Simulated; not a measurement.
**TiO2 (I4_1/amd): V_O, q = 0**

How does the lattice of TiO2 (I4_1/amd) respond to V_O at charge 0, and which states lie at the filling edge? The model is a cell of 48 host atoms with 1 O taken out.

Calculated with an electronic-structure code; plane-wave PAW DFT, PBEsol; relaxation and single points of a defect supercell.

### Step 1. The structure

The cell holds 47 atoms: 16 Ti and 31 O. Its edges and angles: a = 7.538 Å, b = 7.538 Å, c = 9.558 Å, α = 90.0°, β = 90.0°, γ = 90.0°. It derives from TiO2 (space group I4_1/amd). Nearest the centre at fractional (0.500, 0.250, 0.457): Ti2 at 1.93 Å, Ti26 at 1.93 Å, Ti27 at 1.98 Å, O12 at 2.46 Å, O35 at 2.46 Å, O10 at 2.79 Å, O22 at 2.79 Å, O45 at 2.79 Å.

Structure file:

```xyz
47
Lattice="7.5376 0.0000 0.0000 0.0000 7.5376 0.0000 0.0000 0.0000 9.5583" Properties=species:S:1:pos:R:3 pbc="T T T"
Ti    0.0000    0.0000    0.0000
Ti    1.8844    1.8844    4.7792
Ti    0.0000    1.8844    2.3896
Ti    1.8844    0.0000    7.1687
O     0.0000    1.8844    4.3723
O     1.8844    0.0000    9.1514
O     0.0000    0.0000    1.9827
O     1.8844    1.8844    6.7618
O     0.0000    1.8844    0.4069
O     1.8844    0.0000    5.1860
O     0.0000    0.0000    7.5756
O     1.8844    1.8844    2.7965
Ti    0.0000    3.7688    0.0000
Ti    1.8844    5.6532    4.7792
Ti    0.0000    5.6532    2.3896
Ti    1.8844    3.7688    7.1687
O     0.0000    5.6532    4.3723
O     1.8844    3.7688    9.1514
O     0.0000    3.7688    1.9827
O     1.8844    5.6532    6.7618
O     0.0000    5.6532    0.4069
O     1.8844    3.7688    5.1860
O     0.0000    3.7688    7.5756
O     1.8844    5.6532    2.7965
Ti    3.7688    0.0000    0.0000
Ti    5.6532    1.8844    4.7792
Ti    3.7688    1.8844    2.3896
Ti    5.6532    0.0000    7.1687
O     5.6532    0.0000    9.1514
O     3.7688    0.0000    1.9827
O     5.6532    1.8844    6.7618
O     3.7688    1.8844    0.4069
O     5.6532    0.0000    5.1860
O     3.7688    0.0000    7.5756
O     5.6532    1.8844    2.7965
Ti    3.7688    3.7688    0.0000
Ti    5.6532    5.6532    4.7792
Ti    3.7688    5.6532    2.3896
Ti    5.6532    3.7688    7.1687
O     3.7688    5.6532    4.3723
O     5.6532    3.7688    9.1514
O     3.7688    3.7688    1.9827
O     5.6532    5.6532    6.7618
O     3.7688    5.6532    0.4069
O     5.6532    3.7688    5.1860
O     3.7688    3.7688    7.5756
O     5.6532    5.6532    2.7965
```

Known beforehand: the electronic dielectric constant, (6.85, 6.85, 6.28), and the static one, (61.30, 61.30, 29.32), computed on the host (DFPT, PBEsol).

The cell's shortest repeat is 7.5 Å.

### Step 2. Relaxation, PBEsol

The atoms start from small random displacements, which break the site symmetry. Forces are taken at the zone centre alone.

q0.relax/input.yaml

```yaml
crystal:
  lattice:
    - [3.76879187, 0.0, 0.0]
    - [0.0, 3.76879187, 0.0]
    - [0.0, 0.0, 9.55830922]
  atoms:
    - { symbol: Ti, position: [0.0, 0.0, 0.0] }
    - { symbol: Ti, position: [0.5, 0.5, 0.5] }
    - { symbol: Ti, position: [0.0, 0.5, 0.25] }
    - { symbol: Ti, position: [0.5, 0.0, 0.75] }
    - { symbol: O, position: [0.0, 0.5, 0.45743034] }
    - { symbol: O, position: [0.5, 0.0, 0.95743034] }
    - { symbol: O, position: [0.0, 0.0, 0.20743034] }
    - { symbol: O, position: [0.5, 0.5, 0.70743034] }
    - { symbol: O, position: [0.0, 0.5, 0.04256966] }
    - { symbol: O, position: [0.5, 0.0, 0.54256966] }
    - { symbol: O, position: [0.0, 0.0, 0.79256966] }
    - { symbol: O, position: [0.5, 0.5, 0.29256966] }
  supercell: [2, 2, 1]
  defects: [{ vacancy: 28 }]
basis:
  ecutwfc: 420
  xc_grid: 2
hamiltonian:
  xc: pbesol
kpoints:
  mp_grid: { grid: [1, 1, 1] }
scf:
  occupations: { method: fixed }
  max_iter: 80
output:
  forces: true
  charged_corrections: { epsilon: [6.85, 6.85, 6.28], static_epsilon: [61.3, 61.3, 29.32] }
relax:
  f_tol: 0.02
  max_steps: 80
  random_displacement: { seed: 3850 }
checkpoint:
  write: "../q0.relax.run"
  compress: false
  write_wavefunctions: true
  write_every: 100000
```

Command:

```sh
$ dft run input.yaml --threads 4 --pin off --max-ram 6594MiB --backend cpu --events-out ev --progress --plain --runs-dir out
```

Numbers of over 12 decimals in the logs are rounded to 6 here.

Log:

```text
[... repeated set-up lines and file paths are left out, and long positions are rounded to six places ...]
Engine: dft, aarch64-unknown-linux-gnu
Pseudopotentials: kind: paw
Pseudopotential: Ti, paw, valence charge 12, recommended cutoff 420 eV (normal), Ti.paw
Pseudopotential: O, paw, valence charge 6, recommended cutoff 420 eV (normal), O.paw
Functional definition: PBEsol
  exchange = pbesol_x
  correlation = pbesol_c
Crystal: 47 atoms, lattice volume = 543.057 Å³
Basis set: ecut = 420 eV, 10615 PW (Γ), exchange–correlation on 108×108×128 points (8 copies of the dense FFT grid, shifted against one another)
Bands: 236, of which v1, the nominal top of the filled ones, is band 189 counted from 1 (188 counted from 0)
Symmetry: 1 space group operations
k-points: 1
Non-local potential: Ti, projectors of the file, l = 0: 3, l = 1: 2, l = 2: 3, l = 3: 1
Non-local potential: O, projectors of the file, l = 0: 2, l = 1: 2, l = 2: 1
PAW form: soft (Blöchl's): semilocal exchange-correlation on the pseudo side does not see the compensation charge
PAW frozen core: Ti, regenerated for the run's functional, and the local potential with it (the file was generated under x = pbe(κ = 0.804, μ = 0.219515), c = pbe(β = 0.066725))
PAW frozen core: O, regenerated for the run's functional, and the local potential with it (the file was generated under x = pbe(κ = 0.804, μ = 0.219515), c = pbe(β = 0.066725))
PAW one-centre angular grid: Ti, 590 points (default); XC on 64 Gauss nodes
PAW one-centre angular grid: O, 110 points (default); XC on 64 Gauss nodes
Initial density: superposition of atomic densities (neutral atoms: chi_scale 0, normalization atom), corrected by the library's trained network
Initial wavefunctions: pseudopotential atomic-orbital guess
Functional: x = pbesol(κ = 0.804, μ = 0.123457), c = pbesol(β = 0.046)
SCF iter   1: F=—  HF=-57034.026247 eV  |F-HF|=—  |Δ(HF+E_count)|=         —  Δρ=1.93e-2  dr2=2.37e0  ethr=1.77e-3  ⟨swp⟩=4.0  Hψ=723  notcnv=0  defer=42
preconditioner: auto → Resta (q_TF=auto, 2.568 Å⁻¹)  ε∞=7.8  [insulator: Δε(μ)=0.466 eV  Ē_g=9.662 eV  n_scr=138 (ndim 8)  ℏωp=25.2 eV  f_vac=0.101  ε∞_Penn≈7.8]
SCF iter   2: F=—  HF=-57033.595332 eV  |F-HF|=—  |Δ(HF+E_count)|=   4.31e-1  Δρ=8.90e-3  dr2=5.24e-1  ethr=6.27e-4  ⟨swp⟩=2.0  Hψ=348  notcnv=0  defer=45
SCF iter   3: F=—  HF=-57033.510617 eV  |F-HF|=—  |Δ(HF+E_count)|=   8.47e-2  Δρ=3.76e-3  dr2=1.48e-1  ethr=1.39e-4  ⟨swp⟩=2.0  Hψ=292  notcnv=0  defer=44
SCF iter   4: F=—  HF=-57033.490182 eV  |F-HF|=—  |Δ(HF+E_count)|=   2.04e-2  Δρ=2.47e-3  dr2=4.90e-2  ethr=3.91e-5  ⟨swp⟩=3.0  Hψ=330  notcnv=0  defer=45
SCF iter   5: F=—  HF=-57033.486654 eV  |F-HF|=—  |Δ(HF+E_count)|=   3.53e-3  Δρ=3.21e-3  dr2=1.14e-1  ethr=1.30e-5  ⟨swp⟩=3.0  Hψ=434  notcnv=0  defer=45  recentre
SCF iter   6: F=—  HF=-57033.490399 eV  |F-HF|=—  |Δ(HF+E_count)|=   3.75e-3  Δρ=2.22e-3  dr2=6.71e-2  ethr=1.30e-5  ⟨swp⟩=3.0  Hψ=292  notcnv=0  defer=45
SCF iter   7: F=—  HF=-57033.484596 eV  |F-HF|=—  |Δ(HF+E_count)|=   5.80e-3  Δρ=8.46e-4  dr2=1.24e-2  ethr=1.30e-5  ⟨swp⟩=2.0  Hψ=291  notcnv=0  defer=45
SCF iter   8: F=—  HF=-57033.483986 eV  |F-HF|=—  |Δ(HF+E_count)|=   6.10e-4  Δρ=3.05e-4  dr2=6.07e-4  ethr=3.29e-6  ⟨swp⟩=2.0  Hψ=198  notcnv=0  defer=45
SCF iter   9: F=—  HF=-57033.484426 eV  |F-HF|=—  |Δ(HF+E_count)|=   4.40e-4  Δρ=1.23e-4  dr2=1.24e-4  ethr=1.61e-7  ⟨swp⟩=2.0  Hψ=420  notcnv=0  defer=43
SCF iter  10: F=—  HF=-57033.484437 eV  |F-HF|=—  |Δ(HF+E_count)|=   1.12e-5  Δρ=9.80e-5  dr2=8.30e-5  ethr=3.29e-8  ⟨swp⟩=2.0  Hψ=289  notcnv=0  defer=43
SCF iter  11: F=—  HF=-57033.484441 eV  |F-HF|=—  |Δ(HF+E_count)|=   3.53e-6  Δρ=7.81e-5  dr2=7.00e-5  ethr=2.20e-8  ⟨swp⟩=3.0  Hψ=288  notcnv=0  defer=43
SCF iter  12: F=-57033.484435 eV  HF=-57033.484440 eV  |F-HF|=5.03e-6  |Δ(HF+E_count)|=   1.18e-6  Δρ=2.31e-5  dr2=7.10e-6  ethr=2.65e-9  ⟨swp⟩=3.0  Hψ=641  notcnv=0
SCF 1 converged in 12 iterations: F = -57033.484435 eV  dr2 = 7.10e-6
  greatest PAW one-centre occupation: 0.999 electrons in one spin orbital (limit 2), on the Ti atom at site 12 (counted from 0), in its partial waves of l = 0
relax step   1: F+E_penalty+E_count = -57033.48443452 eV  Δ(F+E_penalty+E_count) = +0.000e0 eV  max|allowed force component| = 2.447e0 eV/Å  Δτ_max = 0.0000 Å  (12 SCF iters, dr2 threshold 1.00e-5 eV, accepted)
[... the SCF cycles and remarks between the steps are left out from here to the last step ...]
relax step   2: F+E_penalty+E_count = -57034.91342146 eV  Δ(F+E_penalty+E_count) = -1.429e0 eV  max|allowed force component| = 1.292e0 eV/Å  Δτ_max = 0.0864 Å  (14 SCF iters, dr2 threshold 1.00e-4 eV, accepted)
relax step   3: F+E_penalty+E_count = -57035.55002796 eV  Δ(F+E_penalty+E_count) = -6.366e-1 eV  max|allowed force component| = 5.321e-1 eV/Å  Δτ_max = 0.2000 Å  (12 SCF iters, dr2 threshold 1.00e-4 eV, accepted)
relax step   4: F+E_penalty+E_count = -57035.71011291 eV  Δ(F+E_penalty+E_count) = -1.601e-1 eV  max|allowed force component| = 8.148e-1 eV/Å  Δτ_max = 0.2000 Å  (13 SCF iters, dr2 threshold 4.80e-5 eV, accepted)
relax step   5: F+E_penalty+E_count = -57035.86718592 eV  Δ(F+E_penalty+E_count) = -1.571e-1 eV  max|allowed force component| = 4.337e-1 eV/Å  Δτ_max = 0.0627 Å  (9 SCF iters, dr2 threshold 1.00e-4 eV, accepted)
relax step   6: F+E_penalty+E_count = -57035.92021866 eV  Δ(F+E_penalty+E_count) = -5.303e-2 eV  max|allowed force component| = 5.180e-1 eV/Å  Δτ_max = 0.0648 Å  (8 SCF iters, dr2 threshold 5.33e-5 eV, accepted)
relax step   7: F+E_penalty+E_count = -57035.97318660 eV  Δ(F+E_penalty+E_count) = -5.297e-2 eV  max|allowed force component| = 1.912e-1 eV/Å  Δτ_max = 0.0577 Å  (8 SCF iters, dr2 threshold 7.60e-5 eV, accepted)
relax step   8: F+E_penalty+E_count = -57035.98215425 eV  Δ(F+E_penalty+E_count) = -8.968e-3 eV  max|allowed force component| = 4.641e-2 eV/Å  Δτ_max = 0.0239 Å  (8 SCF iters, dr2 threshold 4.98e-6 eV, accepted)
relax step   9: F+E_penalty+E_count = -57035.98273467 eV  Δ(F+E_penalty+E_count) = -5.804e-4 eV  max|allowed force component| = 4.290e-2 eV/Å  Δτ_max = 0.0116 Å  (9 SCF iters, accepted)
SCF iter   1: F=—  HF=-57035.982568 eV  |F-HF|=—  |Δ(HF+E_count)|=         —  Δρ=2.64e-4  dr2=3.48e-4  ethr=5.93e-7  ⟨swp⟩=4.0  Hψ=449  notcnv=0  defer=45
SCF iter   2: F=—  HF=-57035.982563 eV  |F-HF|=—  |Δ(HF+E_count)|=   4.89e-6  Δρ=2.49e-4  dr2=6.45e-4  ethr=9.22e-8  ⟨swp⟩=2.0  Hψ=346  notcnv=0  defer=43
SCF iter   3: F=—  HF=-57035.982569 eV  |F-HF|=—  |Δ(HF+E_count)|=   6.16e-6  Δρ=1.71e-4  dr2=2.75e-4  ethr=9.22e-8  ⟨swp⟩=2.0  Hψ=287  notcnv=0  defer=43
SCF iter   4: F=—  HF=-57035.982529 eV  |F-HF|=—  |Δ(HF+E_count)|=   4.03e-5  Δρ=7.57e-5  dr2=4.10e-5  ethr=7.27e-8  ⟨swp⟩=2.0  Hψ=194  notcnv=0  defer=43
SCF iter   5: F=—  HF=-57035.983001 eV  |F-HF|=—  |Δ(HF+E_count)|=   4.72e-4  Δρ=2.29e-5  dr2=3.52e-6  ethr=1.09e-8  ⟨swp⟩=2.0  Hψ=366  notcnv=0  defer=43
SCF iter   6: F=—  HF=-57035.983001 eV  |F-HF|=—  |Δ(HF+E_count)|=   7.50e-8  Δρ=1.40e-5  dr2=1.78e-6  ethr=9.33e-10  ⟨swp⟩=2.0  Hψ=277  notcnv=0  defer=43
SCF iter   7: F=—  HF=-57035.983001 eV  |F-HF|=—  |Δ(HF+E_count)|=   3.49e-8  Δρ=6.23e-6  dr2=3.61e-7  ethr=4.71e-10  ⟨swp⟩=2.0  Hψ=285  notcnv=0  defer=43
SCF iter   8: F=-57035.983001 eV  HF=-57035.983001 eV  |F-HF|=1.19e-8  |Δ(HF+E_count)|=   1.30e-9  Δρ=2.26e-6  dr2=3.14e-8  ethr=2.65e-11  ⟨swp⟩=2.0  Hψ=715  notcnv=0
SCF 10 converged in 8 iterations: F = -57035.983001 eV  dr2 = 3.14e-8
relax step  10: F+E_penalty+E_count = -57035.98300064 eV  Δ(F+E_penalty+E_count) = -2.660e-4 eV  max|allowed force component| = 7.345e-3 eV/Å  Δτ_max = 0.0042 Å  (8 SCF iters, accepted)
NSCF: frozen V_eff on 1 k-points
the band table was solved once a step of the walk had ended and its energy, with any forces and stress, was formed, with the checks that follow a solve (1018 applications of the Hamiltonian). They found nothing against the state; [...]
SCF converged after 8 iterations
Free energy (F): -57035.983001 eV
Harris-Foulkes:  -57035.983001 eV  (|F-HF|=1.19e-8)
Internal energy: -57035.983001 eV  (E = F + TS)
E sigma→0 (E₀):  -57035.983001 eV
Fermi energy:    9.536625 eV
--- Per-component energies (eV) ---
  E_band       = -3653.786635
  E_kinetic    = 9790.891006
  E_local      = -28760.314722  (includes V_loc(G=0)·N_el)
  E_nonlocal   = 1567.116934
  E_hartree    = 11194.686871
  E_xc         = -3821.500860
  E_vxc        = -4863.448996  (∫ρ·V_xc dr)
  E_paw        = -21047.154371  (= ΣΔE_a)
  E_vpaw       = -3777.482369  (= ΣTr[D̂ρ^β])
  E_aug_tail   = 0.077598  (compensation charges beyond the density's cutoff)
  E_ewald      = -25963.109531
  E_core_change = 3.324074  (= ΣΔE_core)
  E_smearing   = -0.000000  (= −TS)
  E_closure    = -0.000000  (closes the sum)
  Σ components = -57035.983001   (vs F -57035.983001, Δ=0.00e0)
--- Forces (eV/Å), atoms counted from 1 ---
  atom   1  Ti    -0.00264974     0.00327470    -0.00044055
  atom   2  Ti     0.00314270     0.00120374    -0.00345777
  [... 7 atoms left out ...]
  atom  10  O     -0.00170316    -0.00284326    -0.00086543
  [... 1 atom left out ...]
  atom  12  O     -0.00041600    -0.00044193    -0.00216112
  [... 9 atoms left out ...]
  atom  22  O     -0.00128975     0.00169927     0.00101923
  [... 3 atoms left out ...]
  atom  26  Ti    -0.00581438     0.00510558    -0.00084428
  atom  27  Ti    -0.00176596     0.00319058     0.00734565
  [... 2 atoms left out ...]
  atom  30  O      0.00011277    -0.00429118    -0.00095533
  [... 2 atoms left out ...]
  atom  33  O      0.00031683    -0.00012986     0.00148476
  [... 1 atom left out ...]
  atom  35  O      0.00674076    -0.00172601     0.00028181
  [... 9 atoms left out ...]
  atom  45  O     -0.00180406     0.00044807    -0.00023334
  [... 2 atoms left out ...]
  max |Σ_I F_I| component: 3.22e-5 eV/Å
--- Band table (eV) ---
  k-point 0: bands = ["-48.8903", "-48.8369", "-48.8351", "-48.7206", [... 228 left out ...] "12.0827", "12.0864", "12.1136", "12.3251"]
--- Relaxed structure (10 steps of the walk, 10 accepted, 0 SCFs on fresh bases) ---
  F+E_penalty+E_count = -57035.98300064 eV   max|allowed force component| = 7.345e-3 eV/Å
  atoms:
    - { symbol: Ti, position: [0.001306, -0.001365, -4.061151462559576e-5] }
    - { symbol: Ti, position: [0.234084, 0.250303, 0.505470] }
    [... 7 atoms left out ...]
    - { symbol: O, position: [0.278304, 0.005998, 0.537425] }
    [... 1 atom left out ...]
    - { symbol: O, position: [0.267431, 0.250243, 0.305122] }
    [... 9 atoms left out ...]
    - { symbol: O, position: [0.278225, 0.494628, 0.537398] }
    [... 3 atoms left out ...]
    - { symbol: Ti, position: [0.768481, 0.250256, 0.505418] }
    - { symbol: Ti, position: [0.501236, 0.250208, 0.228420] }
    [... 2 atoms left out ...]
    - { symbol: O, position: [0.501212, -0.001196, 0.202179] }
    [... 2 atoms left out ...]
    - { symbol: O, position: [0.724425, 0.005924, 0.537378] }
    [... 1 atom left out ...]
    - { symbol: O, position: [0.734994, 0.250297, 0.305096] }
    [... 9 atoms left out ...]
    - { symbol: O, position: [0.724517, 0.494631, 0.537392] }
    [... 2 atoms left out ...]
```

Run time: 28 s. Hardware: 4 threads of Arm Neoverse V2, shared host; peak memory 0.73 GiB.

Step by step:

| step | energy less that of the first step (eV) | largest force component (eV/Å) |
| --- | --- | --- |
| 1 | 0.0000 | 2.4468 |
| 2 | -1.4290 | 1.2924 |
| 3 | -2.0656 | 0.5321 |
| 4 | -2.2257 | 0.8148 |
| 5 | -2.3828 | 0.4337 |
| 6 | -2.4358 | 0.5180 |
| 7 | -2.4888 | 0.1912 |
| 8 | -2.4977 | 0.0464 |
| 9 | -2.4983 | 0.0429 |
| 10 | -2.4986 | 0.0073 |

The atoms that moved most (Å, from the sites as typed, ahead of the random displacement, the mean shift of all atoms taken out):

| atom | dx | dy | dz | length |
| --- | --- | --- | --- | --- |
| O10 | 0.204 | 0.043 | -0.035 | 0.211 |
| O22 | 0.203 | -0.043 | -0.035 | 0.210 |
| O33 | -0.202 | 0.043 | -0.035 | 0.210 |
| O45 | -0.202 | -0.043 | -0.035 | 0.209 |
| Ti27 | 0.000 | 0.000 | -0.192 | 0.192 |
| O35 | -0.123 | 0.000 | 0.134 | 0.182 |
| O12 | 0.122 | 0.000 | 0.134 | 0.181 |
| Ti2 | -0.130 | 0.000 | 0.067 | 0.146 |

The largest force component ends at 0.0073 eV/Å, within the tolerance of 0.02 eV/Å. The energy fell by 2.50 eV, counted from the randomly displaced start.

The atoms nearest to the centre after the run:

| atom | distance (Å) |
| --- | --- |
| Ti2 | 2.056 |
| Ti26 | 2.075 |
| Ti27 | 2.189 |
| O12 | 2.279 |
| O35 | 2.293 |
| O10 | 2.600 |
| O22 | 2.604 |
| O33 | 2.613 |
| O45 | 2.617 |

(Part 1 of 2 ends here.)

[Logs are printed without paths, hosts, clocks, repeated set-up lines and the standing remarks that a program may print on its own settings, such as how far it seeks lower states.]

[Hosts, paths, dates, database ids (printed as entryN), source tags and the programs' standing remarks are cut or masked in the printed files.]

[A defect's name tells the site on which it was built; relaxed atoms can leave that site.]

[For some hosts the program warned that the k-mesh of the response run may be too coarse for force constants and the static dielectric constant; such warnings are not shown here.]
